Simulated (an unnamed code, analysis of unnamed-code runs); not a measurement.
# MgF2 (P4_2/mnm), nudged elastic band: F_i by the interstitialcy path (q = −1), part 5 of 5

Aim: the barrier of one jump in MgF2 (P4_2/mnm) at charge −1: F_i by the interstitialcy path. The model is a cell of 72 host atoms with 1 F put in; F is the atom that moves.

unnamed code; plane-wave PAW DFT, PBEsol; nudged elastic band between two relaxed defect structures at fixed charge in a uniform background; PAW set soft_1.

So far, barrier forward (eV): step 4 (nudged elastic band, charge −1, PBEsol) 0.0311; step 6 (barrier from single points, PBEsol, denser k-mesh) 0.0310; step 8 (barrier from single points, r2SCAN) 0.0338.

## Step 10: Saddle search from image 3

A minimum-mode search from an image of the band needs no end points, and checks the top by another method.

This step: plane-wave PAW DFT, PBEsol; minimum-mode saddle search in a defect supercell, started from an image of the band; PAW set soft_1.

qm1.saddle/input.yaml

```yaml
crystal:
  lattice:
    - [9.27873723, 0.0, 0.0]
    - [0.0, 9.27873723, 0.0]
    - [0.0, 0.0, 9.19092355]
  atoms:
    - { symbol: Mg, position: [0.2528537, 0.25433858, 0.16779266] }
    - { symbol: Mg, position: [0.00247347, -0.0076258, -0.00477542] }
    - { symbol: F, position: [0.34894895, 0.3466205, -0.00398561] }
    - { symbol: F, position: [0.40545957, 0.1014705, 0.16530698] }
    - { symbol: F, position: [0.14962164, 0.15132931, 0.00361491] }
    - { symbol: F, position: [0.11305734, 0.41562821, 0.15942297] }
    - { symbol: Mg, position: [0.25528837, 0.25310229, 0.50003915] }
    - { symbol: Mg, position: [-0.0060814, 0.01939126, 0.32768584] }
    - { symbol: F, position: [0.35245733, 0.35096355, 0.33272465] }
    - { symbol: F, position: [0.40671312, 0.10090232, 0.50182879] }
    - { symbol: F, position: [0.17009988, 0.14349773, 0.33434264] }
    - { symbol: F, position: [0.09678162, 0.39935919, 0.50055181] }
    - { symbol: Mg, position: [0.24551387, 0.24707377, 0.83481787] }
    - { symbol: Mg, position: [-0.00083316, -0.00036783, 0.66316147] }
    - { symbol: F, position: [0.33698447, 0.35394829, 0.67410474] }
    - { symbol: F, position: [0.39989435, 0.0969035, 0.83209507] }
    - { symbol: F, position: [0.15255151, 0.15059878, 0.66469433] }
    - { symbol: F, position: [0.09661561, 0.40114707, 0.83401338] }
    - { symbol: Mg, position: [0.2491597, 0.74641595, 0.16955139] }
    - { symbol: Mg, position: [0.00230828, 0.50313041, -0.00036753] }
    - { symbol: F, position: [0.34940442, 0.85007479, 0.00204164] }
    - { symbol: F, position: [0.40475668, 0.59624488, 0.16909975] }
    - { symbol: F, position: [0.15126286, 0.65768966, -0.00378149] }
    - { symbol: F, position: [0.10047801, 0.90379264, 0.16678205] }
    - { symbol: Mg, position: [0.24632098, 0.74908243, 0.49595011] }
    - { symbol: Mg, position: [-0.017754, 0.48144936, 0.33258149] }
    - { symbol: F, position: [0.34951201, 0.84937986, 0.33278999] }
    - { symbol: F, position: [0.40395217, 0.60037577, 0.49853758] }
    - { symbol: F, position: [0.14860255, 0.64852802, 0.33276445] }
    - { symbol: F, position: [0.09653698, 0.90463162, 0.4964038] }
    - { symbol: Mg, position: [0.25406779, 0.75421621, 0.8327838] }
    - { symbol: Mg, position: [0.00347595, 0.50169485, 0.66585851] }
    - { symbol: F, position: [0.35018207, 0.84917975, 0.66344496] }
    - { symbol: F, position: [0.40347178, 0.60258008, 0.8374615] }
    - { symbol: F, position: [0.15770257, 0.65112151, 0.66923878] }
    - { symbol: F, position: [0.10269981, 0.90332784, 0.82806082] }
    - { symbol: Mg, position: [0.75981254, 0.24780451, 0.16797446] }
    - { symbol: Mg, position: [0.5015391, 0.0028281, -0.00053571] }
    - { symbol: F, position: [0.85254581, 0.34820541, -0.00077291] }
    - { symbol: F, position: [0.87923899, 0.06640652, 0.14594891] }
    - { symbol: F, position: [0.65065302, 0.15521908, -0.00421489] }
    - { symbol: F, position: [0.59703657, 0.39433915, 0.15869816] }
    - { symbol: Mg, position: [0.74761486, 0.25933639, 0.49801602] }
    - { symbol: Mg, position: [0.50189571, 0.00137934, 0.33281444] }
    - { symbol: F, position: [0.7675866, 0.43068846, 0.36967784] }
    - { symbol: F, position: [0.89464703, 0.09707346, 0.50667555] }
    - { symbol: F, position: [0.65480652, 0.15451087, 0.33283625] }
    - { symbol: F, position: [0.56726488, 0.37982658, 0.51962232] }
    - { symbol: Mg, position: [0.75198391, 0.25191262, 0.83289943] }
    - { symbol: Mg, position: [0.50313972, 0.00099562, 0.66613489] }
    - { symbol: F, position: [0.84849331, 0.35217605, 0.66641511] }
    - { symbol: F, position: [0.90506216, 0.09855808, 0.83181473] }
    - { symbol: F, position: [0.6552497, 0.15044228, 0.66991706] }
    - { symbol: F, position: [0.59875831, 0.40494614, 0.83363019] }
    - { symbol: Mg, position: [0.75409583, 0.75491381, 0.16539234] }
    - { symbol: Mg, position: [0.50003099, 0.49917383, 0.00227398] }
    - { symbol: F, position: [0.85451404, 0.83647452, -0.00884208] }
    - { symbol: F, position: [0.89986157, 0.5961853, 0.1649269] }
    - { symbol: F, position: [0.65108011, 0.65213724, 0.00088084] }
    - { symbol: F, position: [0.60126438, 0.90610258, 0.16379783] }
    - { symbol: Mg, position: [0.75469076, 0.75183944, 0.49762528] }
    - { symbol: Mg, position: [0.51946612, 0.49356217, 0.33766548] }
    - { symbol: F, position: [0.85147833, 0.85192146, 0.33306589] }
    - { symbol: F, position: [0.91556917, 0.61185527, 0.50594428] }
    - { symbol: F, position: [0.64425147, 0.66902004, 0.3309797] }
    - { symbol: F, position: [0.60187632, 0.90496191, 0.50029905] }
    - { symbol: Mg, position: [0.74769634, 0.7449294, 0.83059498] }
    - { symbol: Mg, position: [0.49231395, 0.50234617, 0.67030028] }
    - { symbol: F, position: [0.84700157, 0.84834206, 0.66925762] }
    - { symbol: F, position: [0.90151372, 0.59605367, 0.8314511] }
    - { symbol: F, position: [0.65151183, 0.64922878, 0.66196825] }
    - { symbol: F, position: [0.59733398, 0.89952946, 0.83350759] }
    - { symbol: F, position: [-0.06718246, 0.26663952, 0.29456384] }
total_charge: -1
basis:
  ecutwfc: 420
  xc_grid: 2
hamiltonian:
  xc: pbesol
  pseudopotentials: { kind: paw, paw: { folder: soft_1 }, xc_functional: pbe }
kpoints:
  mp_grid: { grid: [1, 1, 1], shift: [0.25, 0.25, 0.25] }
scf:
  occupations: { method: fixed }
  max_iter: 120
output:
  forces: true
saddle:
  mode_guess:
    - [0.0052, 0.0333, -0.0065]
    - [0.0452, -0.0107, 0.0051]
[... 3 atom lines left out ...]
    - [-0.1485, -0.1001, 0.0664]
[... 1 atom line left out ...]
    - [0.026, -0.1101, 0.0457]
[... 2 atom lines left out ...]
    - [-0.1635, 0.1234, -0.0441]
    - [-0.0308, 0.0419, -0.0045]
[... 13 atom lines left out ...]
    - [-0.1193, 0.0914, 0.0567]
[... 10 atom lines left out ...]
    - [-0.0641, -0.096, -0.1205]
[... 1 atom line left out ...]
    - [-0.0098, -0.0228, -0.0264]
    - [0.1483, 0.0935, 0.0426]
[... 2 atom lines left out ...]
    - [0.0916, 0.053, -0.1065]
[... 1 atom line left out ...]
    - [-0.2338, 0.4032, 0.219]
    - [0.0045, -0.068, 0.005]
[... 26 atom lines left out ...]
    - [-0.422, 0.1887, 0.2701]
  f_tol: 0.05
  max_steps: 30
  order_check: false
  dr2_threshold: 1.0e-08
```

Run with:

```sh
$ dft run input.yaml --threads 4 --pin off --max-ram 8478MiB --backend cpu --events-out ev --progress --plain --runs-dir out
```

Numbers of over 12 decimals in the logs are rounded to 6 here.

The log of the run:

```text
[... repeated set-up lines and file paths are left out, and long positions are rounded to six places ...]
Warning: saddle: disabling space-group detection — the unstable mode generally breaks the start geometry's symmetry, and a symmetrised force would hide it, so no spatial operation reduces the k-mesh or symmetrises the density; [...]
Engine: dft, aarch64-unknown-linux-gnu
Pseudopotentials: kind: paw
Pseudopotential: Mg, paw, valence charge 10, recommended cutoff 420 eV (normal), soft_1/Mg.paw
Pseudopotential: F, paw, valence charge 7, recommended cutoff 420 eV (normal), soft_1/F.paw
Functional definition: PBEsol
  exchange = pbesol_x
  correlation = pbesol_c
saddle search: every force call converges dr2 to 1.0e-8 eV
Crystal: 73 atoms, lattice volume = 791.292 Å³
Basis set: ecut = 420 eV, 15483 PW (Γ), exchange–correlation on 128×128×128 points (8 copies of the dense FFT grid, shifted against one another)
Bands: 365, of which v1, the nominal top of the filled ones, is band 292 counted from 1 (291 counted from 0)
Symmetry: 1 space group operations
k-points: 1
[...]
SCF 3 converged in 6 iterations: F = -85223.331195 eV  dr2 = 3.22e-9
[...]
SCF 4 converged in 7 iterations: F = -85223.331805 eV  dr2 = 9.21e-10
[...]
SCF 5 converged in 6 iterations: F = -85223.330977 eV  dr2 = 7.98e-9
[...]
SCF 6 converged in 6 iterations: F = -85223.330859 eV  dr2 = 4.56e-9
saddle step   1: F+E_penalty+E_count = -85223.33141610 eV  max|allowed force component| = 1.900e-2 eV/Å  curvature = -0.2584 eV/Å²  mode residual = 2.22e-1 eV/Å²  Δτ_max = 0.0000 Å  (1 rotations, 6 force calls, 42 SCF iters)
[... from here on, the SCF cycles and remarks between the steps are left out, and one step in 5 is shown ...]
saddle step   2: F+E_penalty+E_count = -85223.33259266 eV  max|allowed force component| = 1.834e-2 eV/Å  curvature = -0.2507 eV/Å²  mode residual = 1.88e-1 eV/Å²  Δτ_max = 0.0267 Å  (1 rotations, 7 force calls, 43 SCF iters)
saddle step   5: F+E_penalty+E_count = -85223.33404860 eV  max|allowed force component| = 7.044e-3 eV/Å  curvature = -0.2106 eV/Å²  mode residual = 1.82e-1 eV/Å²  Δτ_max = 0.0105 Å  (1 rotations, 8 force calls, 49 SCF iters)
[...]
SCF 36 converged in 7 iterations: F = -85223.334273 eV  dr2 = 2.08e-9
[...]
Error: SIGTERM received: cancelled by the caller after 1 completed SCF iterations
```

Elapsed: 7.1 min, on 4 threads of Arm Neoverse V1, shared host; peak memory 1.6 GiB.

The run was cut off at its time limit.

The program's message: “Error: SIGTERM received: cancelled by the caller after 1 completed SCF iterations”

## Step 11: Summary of results

```yaml
barrier_forward: 0.03 eV
barrier_backward: 0.04 eV
end_less_start: 0.00 eV
hop_length: 1.17 Å
band_iterations_as_the_log_counts_them: 8
barrier_from_single_points_pbesol_denser_k_mesh: 0.03 eV
barrier_from_single_points_r2scan: 0.03 eV
```

**Reading.** The top of the band lies 0.03 eV above the start and 0.04 eV above the end. At the top F73 stands 1.99 Å from its nearest Mg, 0.24 Å closer than at the start. Across functionals on this path (PBEsol 0.031 and r2SCAN 0.034 eV) the forward values spread by 0.003 eV. The order of the top as a saddle was not checked for all atoms, so a bent path could be lower. No image-charge correction is applied; it largely cancels along a path if the charge stays localised alike. Keep in mind: one k-point off the zone centre stands for the whole zone.

[Logs are printed without paths, hosts, clocks, repeated set-up lines and the standing remarks that a program may print on its own settings, such as how far it seeks lower states.]

[Hosts, paths, dates, database ids (printed as entryN), source tags and the programs' standing remarks are cut or masked in the printed files.]
